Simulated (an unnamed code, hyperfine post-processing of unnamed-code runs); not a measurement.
# MgSe: muon and muonium states, part 2 of 2

Wanted: stable muon positions in MgSe, their energies and their couplings to electrons and nuclei. The muon is a hydrogen atom in the runs.

unnamed code; PBE.

So far. Step 3 (Start at (0.265, 0.134, 0.386), neutral cell): Nearest to the muon at the end: Mg 1.90 Å, Mg 1.90 Å, Se 2.22 Å, Se 2.23 Å, Se 3.25 Å, Se 3.25 Å. The cell's moment is 0.00 μB: the start moment was lost and the run ended unpolarised, so it gives no muonium coupling; whether a polarised solution lies lower at this site wasn't tested. Step 4 (Start at (-0.219, 0.175, 0.525), cell charge +1): Nearest to the muon at the end: Se 1.57 Å, Se 2.13 Å, Mg 2.16 Å, Mg 2.16 Å, Mg 3.21 Å, Mg 3.21 Å.

The database entry behind the starting cell differs from later determinations by our own check (0.1 to 0.3 % short, probably kX units), so it need not match the best structure at ambient conditions.

## Step 5: Start at (-0.214, 0.245, 0.535), neutral cell

Level of this step: DFT, PBE, plane-wave PAW, PAW set soft_1, collinear spin, scalar-relativistic (unnamed code).

The electron is added to the relaxed positive state, to see whether it binds there.

Contents of input.yaml:

```yaml
crystal:
  lattice:
    - [0.0, 5.451, -5.451]
    - [5.451, -5.451, 0.0]
    - [-5.451, -5.451, 0.0]
  atoms:
    - { symbol: Se, position: [-0.0103453045, 0.2456113191, 0.7393101863] }
    - { symbol: Se, position: [0.0036332724, 0.2469296473, 0.2483946356] }
    - { symbol: Se, position: [0.4973756524, 0.2442926646, 0.751903305] }
    - { symbol: Se, position: [0.5087339676, 0.2456128992, 0.2583451554] }
    - { symbol: Se, position: [0.0035933359, 0.7505124481, 0.7519260123] }
    - { symbol: Se, position: [-0.0066770626, 0.7455307567, 0.2429665508] }
    - { symbol: Se, position: [0.5032034605, 0.7457035163, 0.7528086385] }
    - { symbol: Se, position: [0.497350267, 0.7406607297, 0.2483272514] }
    - { symbol: Mg, position: [0.5031425307, 0.495309592, 0.5024976642] }
    - { symbol: Mg, position: [0.5135565769, 0.5051018072, 0.0036324326] }
    - { symbol: Mg, position: [0.0210986154, 0.5229274019, 0.4936219759] }
    - { symbol: Mg, position: [-0.0017489871, 0.4986328401, 0.0009947562] }
    - { symbol: Mg, position: [0.4666034651, -0.0315221103, 0.4935109739] }
    - { symbol: Mg, position: [0.5032490083, -0.0040617561, 0.0032010549] }
    - { symbol: Mg, position: [-0.0017102786, -0.0075608679, 0.4948184671] }
    - { symbol: Mg, position: [-0.0053745788, -0.0139396215, 0.0037770321] }
    - { symbol: H, position: [-0.2144539405, 0.2451987335, 0.5347739079], spin: 0.8 }
magnetization:
  spin_polarized: true
kpoints:
  mp_grid: { grid: [2, 2, 2] }
scf:
  lower_state_search: "off"
  occupations: { method: fermi_dirac, width: 0.02 }
hamiltonian:
  xc: pbe
  pseudopotentials: { kind: paw, paw: { folder: soft_1 } }
output:
  forces: true
# [... lines on directions and stored grids left out ...]
relax:
  f_tol: 0.03
  max_steps: 35
```

On the command line:

```console
$ dft run input.yaml --threads 4 --pin off --max-ram 8192MiB --backend cpu --events-out ev --progress --plain --runs-dir out
```

Numbers of over 12 decimals in the logs are rounded to 6 here.

What it wrote:

```text
[...]
Crystal: 17 atoms, lattice volume = 323.935 Å³
Basis set: ecut = 420 eV, 6303 PW (Γ), exchange–correlation on 108×108×108 points (8 copies of the dense FFT grid, shifted against one another)
Bands: 126, of which v1, the nominal top of the filled ones, is band 105 counted from 1 (104 counted from 0)
Symmetry: 1 space group operations
[...]
k-points: 8
[...]
Starting moments: Σ|m| = 0.8 μB on 1 of 17 sites
[...]
SCF iter  12: F=-59175.911800 eV  HF=-59175.911800 eV  |F-HF|=6.55e-11  |Δ(HF+E_count)|=   6.83e-8  Δρ=1.41e-6 (↑1.32e-6 ↓1.41e-6)  dr2=1.39e-8  dr2_m=3.37e-9  M=0.250 μB ∫|m|=0.289 μB  ethr=5.99e-11  ⟨swp⟩=5.9  Hψ=12663  notcnv=0
SCF 1 converged in 12 iterations: F = -59175.911800 eV  dr2 = 1.39e-8
[...]
atoms:
    - { symbol: Se, position: [0.040965, 0.245584, 0.790587] }
    - { symbol: Se, position: [-0.0060321, 0.243241, 0.257152] }
    - { symbol: Se, position: [0.509873, 0.247928, 0.745934] }
    - { symbol: Se, position: [0.462763, 0.245586, 0.212385] }
    - { symbol: Se, position: [-0.00603226, 0.732024, 0.745933] }
    - { symbol: Se, position: [0.00706156, 0.745587, 0.256681] }
    - { symbol: Se, position: [0.496390, 0.745582, 0.746014] }
    - { symbol: Se, position: [0.509873, 0.759146, 0.257153] }
    - { symbol: Mg, position: [0.494233, 0.493227, 0.491499] }
    - { symbol: Mg, position: [0.520560, 0.514429, 0.00133743] }
    - { symbol: Mg, position: [-0.0025323, 0.491517, 0.501157] }
    - { symbol: Mg, position: [0.00963217, 0.493184, 0.00685203] }
    - { symbol: Mg, position: [0.505610, -0.000348815, 0.501166] }
    - { symbol: Mg, position: [0.494234, -0.00206143, -0.0037882] }
    - { symbol: Mg, position: [0.00963261, -0.00201003, 0.511658] }
    - { symbol: Mg, position: [-0.017134, -0.023260, 0.00133155] }
    - { symbol: H, position: [-0.247867, 0.245587, 0.501758] }
[key lines of the parts left out:]
SCF converged after 6 iterations
Magnetization: 0.0000 μB (104.5000 up, 104.5000 down)
Free energy (F): -59176.404740 eV
Fermi energy:    8.766680 eV
```

Wall time 95 s (4 threads of Arm Neoverse V1, shared host); peak memory 1.4 GiB.

Step by step:

| step | energy less that of the first step (eV) | largest force component (eV/Å) |
| --- | --- | --- |
| 1 | 0.0000 | 0.8141 |
| 2 | -0.1268 | 0.6418 |
| 3 | -0.3426 | 0.4594 |
| 4 | -0.3781 | 0.6489 |
| 5 | -0.4597 | 0.2027 |
| 6 | -0.4891 | 0.0856 |
| 7 | -0.4929 | 0.0137 |

The atoms that moved most (Å):

| atom | dx | dy | dz | length |
| --- | --- | --- | --- | --- |
| Se1 | -0.280 | 0.000 | -0.280 | 0.396 |
| Se4 | 0.250 | 0.000 | 0.251 | 0.354 |
| H17 | 0.182 | -0.004 | 0.182 | 0.258 |
| Mg11 | -0.212 | 0.001 | 0.129 | 0.248 |
| Mg13 | 0.128 | 0.001 | -0.213 | 0.248 |
| Se5 | -0.068 | 0.081 | 0.052 | 0.118 |
| Se8 | 0.053 | -0.081 | -0.068 | 0.118 |
| Se3 | 0.052 | 0.081 | -0.068 | 0.118 |

Final coordinates:

```xyz
17
Lattice="0.0000 5.4510 -5.4510 5.4510 -5.4510 0.0000 -5.4510 -5.4510 0.0000" Properties=species:S:1:pos:R:3 pbc="T T T"
Se   -2.9708   -5.4249   -0.2233
Se   -0.0758   -2.7605    0.0329
Se   -2.7146   -2.6382   -2.7793
Se    0.1810    0.0261   -2.5225
Se   -0.0758   -8.0892    0.0329
Se    2.6650   -5.4249   -0.0385
Se   -0.0024   -5.4249   -2.7058
Se    2.7364   -2.7605   -2.7793
Mg    0.0094   -2.6737   -2.6941
Mg    2.7969    0.0261   -2.8376
Mg   -0.0525   -5.4249    0.0138
Mg    2.6510   -2.6732   -0.0525
Mg   -2.7338    0.0261   -2.7561
Mg    0.0094    2.7260   -2.6941
Mg   -2.8000   -2.7256   -0.0525
Mg   -0.1341    0.0261    0.0934
H    -1.3964   -5.4249    1.3511
```

Nearest to the muon at the end: Mg 1.90 Å, Mg 1.90 Å, Se 2.23 Å, Se 2.23 Å, Se 3.25 Å, Se 3.25 Å. The cell's moment is 0.00 μB: the start moment was lost and the run ended unpolarised, so it gives no muonium coupling; whether a polarised solution lies lower at this site wasn't tested.

## Step 6: The sites together

| start | cell charge | energy above the lowest of this charge (eV) | nearest atoms (Å) | A_iso (MHz) | Δ (μs⁻¹) |
| --- | --- | --- | --- | --- | --- |
| 1 | +1 | 0.00 | Se 1.58, Se 2.11 | - | 0.031 |
| 1 | 0 | 0.00 | Mg 1.90, Mg 1.90 | - | - |
| 2 | +1 | 0.00 | Se 1.57, Se 2.13 | - | 0.031 |
| 2 | 0 | 0.00 | Mg 1.90, Mg 1.90 | - | - |

## Step 7: Results

| Item | Value |
| --- | --- |
| lowest site found, positive muon | Se 1.58, Se 2.11 Å; Δ 0.031 μs⁻¹ |
| lowest site found, neutral cell | Mg 1.90, Mg 1.90 Å; no coupling read |

What this shows: The positive muon binds to one Se at 1.58 Å. In zero field the polarisation of the positive muon would relax on a scale of 1/Δ = 32 μs. Two starts end with the same nearest neighbours, probably on sites alike in the crystal; the cell's shape and the force tolerance can still part their energies a little. Only a few starting points were tried, so a lower site may exist. The muon is held at rest: its zero-point motion, several tenths of an eV, can reorder sites and changes contact couplings. A charged cell sits in a uniform background, and the muon's images lie only 7.7 Å apart, which can shift site energies by tenths of an eV. Semilocal functionals tend to spread the electron of a neutral centre too far.

[Logs are printed without paths, hosts, clocks, repeated set-up lines and the standing remarks that a program may print on its own settings, such as how far it seeks lower states.]

[Hosts, paths, dates, database ids (printed as entryN), source tags and the programs' standing remarks are cut or masked in the printed files.]
